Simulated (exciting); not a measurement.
# Zr L₃-edge absorption of ZrO2, all-electron BSE, part 2 of 2

Wanted: the near-edge spectrum and the bound core excitons at the Zr L₃ edge of ZrO2.

exciting sodium; X-ray absorption, core-level Bethe-Salpeter equation, exchange and statically screened direct term, Tamm-Dancoff, all-electron LAPW+lo PBE.

So far. Step 5 (Independent particles): Maxima (height): 1.0 eV (0.62), 4.0 eV (0.60), 16.5 eV (0.12) and 20.9 eV (0.11). Against the singlet run the r.m.s. difference is 108 %. Moving the earlier curve by +4.8 eV leaves 33 %. The highest maximum lies at 1.0 eV (0.62), against -1.5 eV (1.00). Step 6 (Exchange alone): Maxima (height): 1.0 eV (0.62), 4.0 eV (0.60), 16.5 eV (0.12) and 20.9 eV (0.11). The spectrum is that of the independent-particle run within 1 %.

## Step 8: Local-field cutoff

Changed against the first singlet run: cutoff of the screened term (bohr⁻¹) from 3 to 1.5 and cutoff of the exchange term (bohr⁻¹) from 2 to 1.5.

input.xml

```
<input>
  <title>ZrO2</title>
  <structure speciespath="." autormt="false" epslat="1.0e-5">
    <crystal>
      <basevect>6.7956441155 0.0000000000 0.0000000000</basevect>
      <basevect>0.0000000000 6.7956441155 0.0000000000</basevect>
      <basevect>0.0000000000 0.0000000000 9.7831121454</basevect>
    </crystal>
    <species speciesfile="Zr.xml" rmt="2.213">
      <atom coord="0.5000000000 0.5000000000 0.5000000000"/>
      <atom coord="0.0000000000 0.0000000000 0.0000000000"/>
    </species>
    <species speciesfile="O.xml" rmt="1.604">
      <atom coord="0.5000000000 0.0000000000 0.7970000000"/>
      <atom coord="0.5000000000 0.0000000000 0.2970000000"/>
      <atom coord="0.0000000000 0.5000000000 0.7030000000"/>
      <atom coord="0.0000000000 0.5000000000 0.2030000000"/>
    </species>
  </structure>
  <groundstate do="skip" xctype="GGA_PBE" ngridk="4 4 3" rgkmax="7" gmaxvr="14" nempty="8" swidth="0.001" maxscl="100" epsengy="1e-5"/>
  <xs xstype="BSE" ngridk="4 4 2" ngridq="4 4 2" vkloff="0.097 0.273 0.493" rgkmax="7" nempty="39" gqmax="1.5" lmaxapwwf="5" lmaxemat="3" broad="0.02903" tevout="true">
    <energywindow intv="79.328 80.945" points="439"/>
    <screening screentype="full" nempty="60"/>
    <BSE xas="true" xasspecies="1" xasatom="1" xasedge="L3" bsetype="singlet" nstlxas="1 35"/>
    <qpointset>
      <qpoint>0 0 0</qpoint>
    </qpointset>
    <plan>
      <doonly task="xsgeneigvec"/>
      <doonly task="screen"/>
      <doonly task="scrcoulint"/>
      <doonly task="exccoulint"/>
    </plan>
  </xs>
</input>
```

input.xml for the last start (plan only)

```
  <plan>
    <doonly task="bse"/>
  </plan>
```

Run with:

```bash
> OMP_NUM_THREADS=1 mpirun -n 2 exciting
> OMP_NUM_THREADS=2 exciting
```

Numbers of over 12 decimals in the logs are rounded to 6 here.

Log:

```text
| EXCITING SODIUM started for task xsgeneigvec ( 301)                          =
One-shot GS runs for BSE calculations
One-shot GS runs for k+qmt/2 grids
Info(xsgeneigvec): Generating eigenvectors for Q-point      1
Info(xsgeneigvec): Generation of eigenvectors finished
| EXCITING SODIUM started for task screen ( 430)                               =
Info(screenlauncher): Calculating screening for unshifted q-grid.
Info(screenlauncher): Number of q points:      12
Info(screenlauncher): lowest (partially)  unoccupied state:     25
[...]
Info(setup_bse_block): Setting up RR part of hamiltonian
Info(setup_bse_block): Singlet spin state
Info(bse): Diagonalizing RR Hamiltonian (TDA)
Info(bse): Invoking Lapack routine ZHEEVR
      4480 eigen solutions found in the interval:
         i1=       1 i2=    4480
Info(bse): Writing excition energies and oscillator strengths to text file.
Info(makespectrum_dist): Making spectrum using formula for coupling with time reversed AR basis.
Info(makespectrum_dist): Using formalism for vanishing momentum transfer.
Info(writederived): Writing quantities derived from the macroscopic dielectric function.
Info(bselauncher): Spectrum finished for iqmt=  1
Info(bselauncher): All done for BSE type singlet
```

The job ended after 9.2 min (2 MPI ranks of Arm Neoverse V2, shared host).

Wall time by task: xsgeneigvec 16 s, screen 1.7 min, scrcoulint 2 min, exccoulint 3.9 min, bse 83 s.

These settings are cheaper. The spectrum differs from the singlet run by 21 % r.m.s. Moving the earlier curve by +0.3 eV leaves 10 %. The highest maximum lies at -1.1 eV (0.91), against -1.5 eV (1.00). The first bright state moves from -3.46 to -3.27 eV. The kernels miss the short-range part of the Coulomb interaction, its components above their cutoff.

```
E (eV)  first run  this run
  -9.0       0.02      0.02
  -8.0       0.03      0.03
  -7.0       0.05      0.04
  -6.0       0.09      0.07
  -5.0       0.18      0.14
  -4.0       0.53      0.39
  -3.0       0.72      0.72
  -2.0       0.79      0.56
  -1.0       0.81      0.90
   0.0       0.35      0.47
   1.0       0.19      0.26
   2.0       0.12      0.14
   3.0       0.09      0.11
   4.0       0.07      0.08
   5.0       0.05      0.06
   6.0       0.05      0.05
   7.0       0.05      0.05
   8.0       0.04      0.05
   9.0       0.05      0.05
  10.0       0.05      0.05
  11.0       0.05      0.05
  12.0       0.06      0.06
  13.0       0.07      0.08
  14.0       0.08      0.08
  15.0       0.09      0.10
  16.0       0.07      0.09
  17.0       0.07      0.08
  18.0       0.06      0.07
  19.0       0.06      0.07
  20.0       0.07      0.08
  21.0       0.05      0.06
  22.0       0.05      0.06
  23.0       0.05      0.05
```

## Step 9: Another input

In this try the input is made faulty on purpose, to show what that does.

Changes to input.xml since step 8:

```diff
@@ -20,3 +20,3 @@
   <groundstate do="skip" xctype="GGA_PBE" ngridk="4 4 3" rgkmax="7" gmaxvr="14" nempty="8" swidth="0.001" maxscl="100" epsengy="1e-5"/>
-  <xs xstype="BSE" ngridk="4 4 2" ngridq="4 4 2" vkloff="0.097 0.273 0.493" rgkmax="7" nempty="39" gqmax="1.5" lmaxapwwf="5" lmaxemat="3" broad="0.02903" tevout="true">
+  <xs xstype="BSE" ngridk="2 2 2" ngridq="2 2 2" vkloff="0 0 0" rgkmax="7" nempty="39" gqmax="3" lmaxapwwf="5" lmaxemat="3" broad="0.02903" tevout="true">
     <energywindow intv="79.328 80.945" points="439"/>
@@ -29,5 +29,7 @@
       <doonly task="xsgeneigvec"/>
+      <doonly task="writepmatxs"/>
+      <doonly task="scrgeneigvec"/>
+      <doonly task="scrwritepmat"/>
       <doonly task="screen"/>
       <doonly task="scrcoulint"/>
-      <doonly task="exccoulint"/>
     </plan>
```

input.xml for the exchange start (cutoff and plan only)

```
  gqmax="2"
  <plan>
    <doonly task="exccoulint"/>
  </plan>
```

input.xml for the last start (plan only)

```
  <plan>
    <doonly task="bse"/>
  </plan>
```

Run with:

```bash
> OMP_NUM_THREADS=1 mpirun -n 2 exciting
> OMP_NUM_THREADS=1 mpirun -n 2 exciting
> OMP_NUM_THREADS=2 exciting
```

Log:

```text
| EXCITING SODIUM started for task xsgeneigvec ( 301)                          =
One-shot GS runs for BSE calculations
One-shot GS runs for k+qmt/2 grids
Info(xsgeneigvec): Generating eigenvectors for Q-point      1
Info(xsgeneigvec): Generation of eigenvectors finished
| EXCITING SODIUM started for task writepmatxs ( 320)                          =
Info(writepmatxs): Momentum matrix elements finished
| EXCITING SODIUM started for task scrgeneigvec ( 401)                         =
One-shot GS runs for BSE calculations
One-shot GS runs for k+qmt/2 grids
[...]
Info(setup_bse_block): Setting up RR part of hamiltonian
Info(setup_bse_block): Singlet spin state
Info(bse): Diagonalizing RR Hamiltonian (TDA)
Info(bse): Invoking Lapack routine ZHEEVR
      1120 eigen solutions found in the interval:
         i1=       1 i2=    1120
Info(bse): Writing excition energies and oscillator strengths to text file.
Info(makespectrum_dist): Making spectrum using formula for coupling with time reversed AR basis.
Info(makespectrum_dist): Using formalism for vanishing momentum transfer.
Info(writederived): Writing quantities derived from the macroscopic dielectric function.
Info(bselauncher): Spectrum finished for iqmt=  1
Info(bselauncher): All done for BSE type singlet
```

Wall time 3.8 min (2 MPI ranks).

The input has a fault: a coarse mesh through the zone centre samples only symmetric points. In all it changes the k mesh from 4×4×2 to 2×2×2 and mesh offset from shifted to 0 0 0. Against the singlet run the r.m.s. difference is 7 %. The first bright state moves from -3.46 to -3.60 eV. The lowest bare transition of this run lies at 0.00 eV, against 0.23. A coarse mesh samples few band energies, and it inflates the long-range part of the attraction. Symmetric points repeat the same band energies.

| E (eV) | first run | this run |
| --- | --- | --- |
| -9.0 | 0.02 | 0.03 |
| -8.0 | 0.03 | 0.04 |
| -7.0 | 0.05 | 0.05 |
| -6.0 | 0.09 | 0.09 |
| -5.0 | 0.18 | 0.20 |
| -4.0 | 0.53 | 0.58 |
| -3.0 | 0.72 | 0.68 |
| -2.0 | 0.79 | 0.83 |
| -1.0 | 0.81 | 0.72 |
| 0.0 | 0.35 | 0.35 |
| 1.0 | 0.19 | 0.18 |
| 2.0 | 0.12 | 0.12 |
| 3.0 | 0.09 | 0.11 |
| 4.0 | 0.07 | 0.07 |
| 5.0 | 0.05 | 0.05 |
| 6.0 | 0.05 | 0.04 |
| 7.0 | 0.05 | 0.04 |
| 8.0 | 0.04 | 0.06 |
| 9.0 | 0.05 | 0.07 |
| 10.0 | 0.05 | 0.05 |
| 11.0 | 0.05 | 0.04 |
| 12.0 | 0.06 | 0.04 |
| 13.0 | 0.07 | 0.04 |
| 14.0 | 0.08 | 0.08 |
| 15.0 | 0.09 | 0.11 |
| 16.0 | 0.07 | 0.08 |
| 17.0 | 0.07 | 0.06 |
| 18.0 | 0.06 | 0.06 |
| 19.0 | 0.06 | 0.09 |
| 20.0 | 0.07 | 0.07 |
| 21.0 | 0.05 | 0.04 |
| 22.0 | 0.05 | 0.05 |
| 23.0 | 0.05 | 0.06 |

## Step 10: The levels of theory side by side

| level | curve passes 0.15 (eV) | highest maximum (eV) | its height |
| --- | --- | --- | --- |
| IP | -0.6 | 1.0 | 0.62 |
| RPA | -0.6 | 1.0 | 0.62 |
| singlet | -5.2 | -1.5 | 1.00 |

```
E (eV)    IP   RPA  singlet
  -9.0  0.01  0.01     0.02
  -8.0  0.01  0.01     0.03
  -7.0  0.01  0.01     0.05
  -6.0  0.01  0.01     0.09
  -5.0  0.02  0.02     0.18
  -4.0  0.03  0.03     0.53
  -3.0  0.04  0.04     0.72
  -2.0  0.06  0.06     0.79
  -1.0  0.11  0.11     0.81
   0.0  0.29  0.29     0.35
   1.0  0.62  0.62     0.19
   2.0  0.46  0.46     0.12
   3.0  0.55  0.55     0.09
   4.0  0.60  0.60     0.07
   5.0  0.46  0.46     0.05
   6.0  0.24  0.24     0.05
   7.0  0.14  0.14     0.05
   8.0  0.10  0.10     0.04
   9.0  0.07  0.07     0.05
  10.0  0.06  0.06     0.05
  11.0  0.07  0.07     0.05
  12.0  0.06  0.06     0.06
  13.0  0.07  0.07     0.07
  14.0  0.09  0.09     0.08
  15.0  0.09  0.09     0.09
  16.0  0.12  0.12     0.07
  17.0  0.12  0.12     0.07
  18.0  0.11  0.11     0.06
  19.0  0.09  0.10     0.06
  20.0  0.10  0.10     0.07
  21.0  0.11  0.11     0.05
  22.0  0.09  0.09     0.05
  23.0  0.09  0.09     0.05
```

## Step 11: Results

| Quantity | Value |
| --- | --- |
| absorber and edge | Zr L₃, atom 1 |
| surroundings | 4 O at 2.08 Å and 4 O at 2.37 Å (distorted cubic, site symmetry -4m2) |
| first bright state | -3.46 eV from the Kohn–Sham onset, on this mesh |
| highest maximum | -1.5 eV |
| cost of the BSE run | 21 min on 2 MPI ranks of Arm Neoverse V2, shared host; the last task ran on as many threads |

Is a core exciton bound? Yes on this mesh: the first bright state (over 5 % of the brightest) lies at -3.46 eV from the Kohn–Sham onset and at -3.69 eV from the lowest bare transition of its own mesh. Changing the half width (eV) from 0.79 to 0.2 alters the spectrum by 88 % r.m.s. Exchange alone changes the independent-particle spectrum by 0.1 % r.m.s. With 32 k points the binding energies are rough, and fine structure above the first lines is partly noise of the mesh. The kernel cutoff is low for a compact core orbital, so the effect of exchange is a lower bound. The zero comes from the unshifted 4×4×3 ground-state mesh; it is exact only where the band minimum lies on that mesh. The conduction states carry no spin here, so the exchange coupling to the spinor core hole is only partly held. This core level is treated alone, with no coupling to its spin–orbit partner. The Kohn–Sham onset, 2171 eV, is no photon energy (tabulated edge of the element: 2223 eV): the scale needs a rigid shift. No quasiparticle correction widens the gap or stretches the bands. Vibrations and energy-dependent lifetimes are left out. The structure is a published determination, not relaxed.

[Banner, clock and machine lines of the logs are left out without a mark of their own.]

[Logs are printed without paths, hosts, clocks, repeated set-up lines and the standing remarks that a program may print on its own settings, such as how far it seeks lower states.]

[Hosts, paths, dates, database ids (printed as entryN), source tags and the programs' standing remarks are cut or masked in the printed files.]
